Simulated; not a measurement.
Computed results, one entry a study.

```
! title: How MgHg2P2 (model structure) absorbs and reflects light
! method: DFT, PBE, plane-wave PAW, default files, scalar-relativistic, independent-particle optical response without local fields (and 2 further levels or steps)
! program: unnamed code
! settings of one run: response mesh 9×9×5, line width 0.2 eV, carrier damping 0.1 eV, cutoff 420 eV, Fermi-Dirac occupations, smearing width 0.05 eV, geometry relaxed
! cost: 3 runs, 4.1 min in all on 4 threads of Intel Xeon Platinum 8488C (Sapphire Rapids), shared host (the runs of this entry)
! notes: The structure was built from a prototype and need not be the compound’s stable phase. The program’s warnings: optics on partly filled bands. The Fermi-Dirac width of 0.05 eV acts as an electron temperature of 580 K in the carriers’ term. In the base run ε includes the program’s bounded estimate of what the bands above those summed add. Along x the bare Drude plasma energy is 2.2 eV; Re ε first rises through zero at 0.48 eV, far lower, because interband transitions screen the carriers. Im ε is 16 there, so the loss peak at that energy is weak. Spin-orbit coupling is left out although heavy atoms are present. [rest of the remark cut]
! gap on the path: 0 eV
! main peak of the optical conductivity above 1 eV, first axis: 4.11 eV
! Drude plasma energy, first axis: 2.18 eV
! centre of weight of the strongest loss peak in the window, first axis: 15.0 eV
CELL_PARAMETERS angstrom
4.20805 0.00000 0.00000
-2.10402 3.64428 0.00000
0.00000 0.00000 6.99928
ATOMIC_POSITIONS crystal
Hg 0.66667 0.33333 0.35715
Hg 0.33333 0.66667 0.64285
P 0.66667 0.33333 0.79132
P 0.33333 0.66667 0.20868
Mg 0.00000 0.00000 0.00000
```

[Logs are printed without paths, hosts, clocks, repeated set-up lines and the standing remarks that a program may print on its own settings, such as how far it seeks lower states.]

[Hosts, paths, dates, database ids (printed as entryN), source tags and the programs' standing remarks are cut or masked in the printed files.]
